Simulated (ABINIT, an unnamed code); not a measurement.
# CaF2 (Fluorite): G0W0 on several meshes in ABINIT, part 2 of 2

Wanted: mesh dependence of G0W0 for CaF2 (Fluorite).

ABINIT 10.8.3; PBE and many-body steps on it, plane waves. Known limits of the many-body steps: not at the basis limit; coarse k mesh.

So far. Step 4 (6×6×6): The gap on the mesh goes from 7.33 eV to 10.34 eV, a correction of +3.01 eV. Step 5 (Empty states on the mesh, 4×4×4 mesh, 169 bands): On this mesh the gap is 7.332 eV.

## (6) Screening, 4×4×4 mesh, 161 bands, screening to 212.2 eV

This step: RPA screening on PBE, plane waves, norm-conserving pseudopotentials.

run.abi

```
acell 3*1.0 Angstrom
rprim 
  -0.000000000000 2.731000000000 2.731000000000
  2.731000000000 0.000000000000 2.731000000000
  2.731000000000 2.731000000000 -0.000000000000
ntypat 2
znucl 20 9
natom 3
typat 1 2 2
xred 
  0.000000000000 0.000000000000 0.000000000000
  0.250000000000 0.250000000000 0.250000000000
  0.750000000000 0.750000000000 0.750000000000
pp_dirpath "pseudos"
pseudos "Ca.upf, F.upf"
ecut 36
ngkpt 4 4 4
nshiftk 1
shiftk 0 0 0
kptopt 1
chksymbreak 0
istwfk *1
occopt 1
irdwfk 1
optdriver 3
nband 161
ecuteps 7.8
inclvkb 2
awtr 1
symchi 1
indata_prefix "in"
outdata_prefix "out"
tmpdata_prefix "tmp"
```

Command:

```bash
$ OMP_NUM_THREADS=1 mpirun -n 4 abinit run.abi > log
```

The program printed:

```text
.Version 10.8.3 of ABINIT. v10.8.2 released Aug 2026.

 Symmetries : space group Fm -3 m (#225); Bravais cF (face-center cubic)
[... echo of the input left out ...]
== DATASET  1 ==================================================================
-   mpi_nproc: 4, omp_nthreads: 1 (-1 if OMP is not activated)

--- !DatasetInfo
iteration_state: {dtset: 1, }
dimensions: {natom: 3, nkpt: 8, mband: 161, nsppol: 1, nspinor: 1, nspden: 1, mpw: 2874, }
cutoff_energies: {ecut:  36.0, pawecutdg:  -1.0, }
electrons: {nelect:   2.40000000E+01, charge:   0.00000000E+00, occopt:   1.00000000E+00, tsmear:   1.00000000E-02, }

 SCREENING: Calculation of the susceptibility and dielectric matrices

 Based on a program developped by R.W. Godby, V. Olevano, G. Onida, and L. Reining.
 Incorporated in ABINIT by V. Olevano, G.-M. Rignanese, and M. Torrent.
.Using double precision arithmetic ; gwpc =  8

[... cell and pseudopotentials left out ...]
--------------------------------------------------------------------------------

 ==== K-mesh for the wavefunctions ====
 Number of points in the irreducible wedge :     8
[... list of points left out ...]
 Together with 48 symmetry operations and time-reversal symmetry
 yields    64 points in the full Brillouin Zone.

 ==== Q-mesh for the screening function ====
 Number of points in the irreducible wedge :     8
[... list of points left out ...]
 Together with 48 symmetry operations and time-reversal symmetry
 yields    64 points in the full Brillouin Zone.

 setmesh: FFT mesh size selected  =    30x   30x   30
          total number of points  =        27000

 vcoul_init : cutoff-mode = AUXILIARY_FUNCTION
 q-points for optical limit:   1
     1)      0.000010    0.000020    0.000030

- screening: taking advantage of time-reversal symmetry
- Maximum band index for partially occupied states nbvw = 12
- Remaining bands to be divided among processors   nbcw = 149
- Number of bands treated by each node ~37

 Number of electrons calculated from density =   24.0000; Expected =   24.0000
 average of density, n =  0.087301
 r_s =    1.3984
 omega_plasma =   28.5013 [eV]

 calculating chi0 at frequencies [eV] :
  1    0.000000E+00    0.000000E+00
  2    0.000000E+00    2.850135E+01

--------------------------------------------------------------------------------
  q-point number  1        q = ( 0.000000, 0.000000, 0.000000) [r.l.u.]
--------------------------------------------------------------------------------
[... chi0 elements left out ...]
 For q-point:  0.000010 0.000020 0.000030
  dielectric constant =   2.1779
  dielectric constant without local fields =   2.3644

  Average fulfillment of the sum rule on Im[epsilon] for q-point    1 :     73.10  [%]
[... wings left out ...]
  q-point number  2        q = ( 0.250000, 0.000000, 0.000000) [r.l.u.]
--------------------------------------------------------------------------------
[... chi0 elements left out ...]
  Average fulfillment of the sum rule on Im[epsilon] for q-point    2 :     80.55  [%]

 [... 6 further q-points ...]
```

Numbers from this step:

```yaml
eps_infinity_with_local_fields_on_this_mesh_along_the_program_s_q_direction: 2.178
the_same_without_local_fields: 2.364
plasma_frequency: 28.50 eV
plane_waves_in_the_screening_matrix: 283
```

## (7) 4×4×4

This step: G0W0 on PBE, plane waves, norm-conserving pseudopotentials.

Edit run.abi of step 6 so:

```diff
@@ -24,8 +24,17 @@
 irdwfk 1
-optdriver 3
+optdriver 4
 nband 161
+gwcalctyp 0
+ecutsigx 36
+symsigma 1
+nkptgw 2
+kptgw 
+  0.5000000000 0.5000000000 0.0000000000
+  0.0000000000 0.0000000000 0.0000000000
+bdgw 
+  10 14
+  10 15
 ecuteps 7.8
-inclvkb 2
-awtr 1
-symchi 1
+irdscr 1
+ppmodel 1
 indata_prefix "in"
```

The program printed:

```text
.Version 10.8.3 of ABINIT. v10.8.2 released Aug 2026.

 Symmetries : space group Fm -3 m (#225); Bravais cF (face-center cubic)
[... echo of the input left out ...]
== DATASET  1 ==================================================================
-   mpi_nproc: 4, omp_nthreads: 1 (-1 if OMP is not activated)

--- !DatasetInfo
iteration_state: {dtset: 1, }
dimensions: {natom: 3, nkpt: 8, mband: 161, nsppol: 1, nspinor: 1, nspden: 1, mpw: 2874, }
cutoff_energies: {ecut:  36.0, pawecutdg:  -1.0, }
electrons: {nelect:   2.40000000E+01, charge:   0.00000000E+00, occopt:   1.00000000E+00, tsmear:   1.00000000E-02, }

 SIGMA: Calculation of the GW corrections

 Based on a program developped by R.W. Godby, V. Olevano, G. Onida, and L. Reining.
 Incorporated in ABINIT by V. Olevano, G.-M. Rignanese, and M. Torrent.
.Using double precision arithmetic ; gwpc =  8

[... cell and pseudopotentials left out ...]
--------------------------------------------------------------------------------

 ==== K-mesh for the wavefunctions ====
 Number of points in the irreducible wedge :     8
[... list of points left out ...]
 Together with 48 symmetry operations and time-reversal symmetry
 yields    64 points in the full Brillouin Zone.

 ==== Q-mesh for screening function ====
 Number of points in the irreducible wedge :     8
[... list of points left out ...]
 Together with 48 symmetry operations and time-reversal symmetry
 yields    64 points in the full Brillouin Zone.

 vcoul_init : cutoff-mode = AUXILIARY_FUNCTION
 q-points for optical limit:   1
     1)      0.000010    0.000020    0.000030
 setmesh: FFT mesh size selected  =    40x   40x   40
          total number of points  =        64000

 Number of electrons calculated from density =   24.0000; Expected =   24.0000
[...]
number of omega for Sigma on real axis              0
 max omega for Sigma on real axis  [eV]           0.00
 zcut for avoiding poles [eV]                     0.10

 EPSILON^-1 parameters (SCR file):
 dimension of the eps^-1 matrix on file            283
 dimension of the eps^-1 matrix used               283
 number of plane-waves for wavefunctions          2741
 number of bands                                   161
 number of q-points in IBZ                           8
 number of frequencies                               2
 number of real frequencies                          1
 number of imag frequencies                          1

 matrix elements of self-energy operator (all in [eV])

 Perturbative Calculation

--- !SelfEnergy_ee
iteration_state: {dtset: 1, }
kpoint     : [   0.500,    0.500,    0.000, ]
spin       : 1
KS_gap     :    8.145
QP_gap     :   12.475
Delta_QP_KS:    4.330
data: !SigmaeeData |
     Band     E0 <VxcDFT>   SigX SigC(E0)      Z dSigC/dE  Sig(E)    E-E0       E
       10   0.851 -22.573 -30.056   4.882   0.815  -0.228 -24.692  -2.119  -1.268
       11   0.851 -22.573 -30.056   4.882   0.815  -0.228 -24.692  -2.119  -1.268
       12   1.210 -23.182 -30.691   4.969   0.814  -0.229 -25.249  -2.067  -0.858
[...]
--- !SelfEnergy_ee
iteration_state: {dtset: 1, }
kpoint     : [   0.000,    0.000,    0.000, ]
spin       : 1
KS_gap     :    7.585
QP_gap     :   10.644
Delta_QP_KS:    3.059
data: !SigmaeeData |
     Band     E0 <VxcDFT>   SigX SigC(E0)      Z dSigC/dE  Sig(E)    E-E0       E
[...]
14  10.399 -14.763  -7.258  -4.033   0.874  -0.144 -11.727   3.036  13.435
       15  10.399 -14.763  -7.258  -4.033   0.874  -0.144 -11.727   3.036  13.435

== END DATASET(S) ==============================================================
================================================================================

 -outvars: echo values of variables after computation  --------
           etotal      0.0000000000E+00
            nband         161
             nkpt           8
          spgroup         225
 [... the other variables as echoed above ...]

 Calculation completed.
```

This step gave:

| Item | Value |
| --- | --- |
| G0W0 gap on the points computed | 10.32 eV |
| starting gap on the mesh | 7.332 eV |
| k of the valence top | 0.5, 0.5, 0 |
| k of the conduction bottom | 0, 0, 0 |
| Z at the valence top | 0.814 |
| Z at the conduction bottom | 0.89 |
| least direct G0W0 gap on the computed points | 10.64 eV |

Against G0W0 in ABINIT (6×6×6 mesh, 161 bands, screening to 212.2 eV, Godby-Needs plasmon pole), the gap moves by −0.018 eV.

## (8) Side by side

```
  run   mesh  bands  screening cutoff (eV)  DFT gap (eV)  gap on the mesh (eV)  direct (eV)  ε∞ used
6×6×6  6×6×6    161                  212.2         7.332                10.341       10.661     2.18
4×4×4  4×4×4    161                  212.2         7.332                10.323       10.644     2.18
```

## (9) Results

| Quantity | Value |
| --- | --- |
| 6×6×6 | 10.341 eV |
| 4×4×4 | 10.323 eV |
| known limits | not at the basis limit; coarse k mesh |

**Reading.** 4×4×4: −0.018 eV against 6×6×6. Bands and cutoff are finite, so the gap is not at the basis limit. The miss can reach some tenths of an eV and take either sign; the mesh is an error of its own. In the G0W0 runs levels were corrected at 2 k points alone, so a gap called «on the mesh» is the least over those, and an edge elsewhere would be missed.

[Paths, hosts, dates, memory and timing lines, banners, echoed tables and standing remarks are left out of the program output.]

[Logs are printed without paths, hosts, clocks, repeated set-up lines and the standing remarks that a program may print on its own settings, such as how far it seeks lower states.]

[Runs of the session that timed out or met a known fault of the program may be left out.]

[Hosts, paths, dates, database ids (printed as entryN), source tags and the programs' standing remarks are cut or masked in the printed files.]

[G0W0 gaps are taken among the corrected bands and points alone; a level outside them can change the order at an edge.]

[Where the unnamed code stands beside ABINIT at settings called matched, ABINIT's density can come from a denser mesh and the files from another edition; pairs whose starting gaps differed by over 0.03 eV were left out, so agreement reads better than it is.]
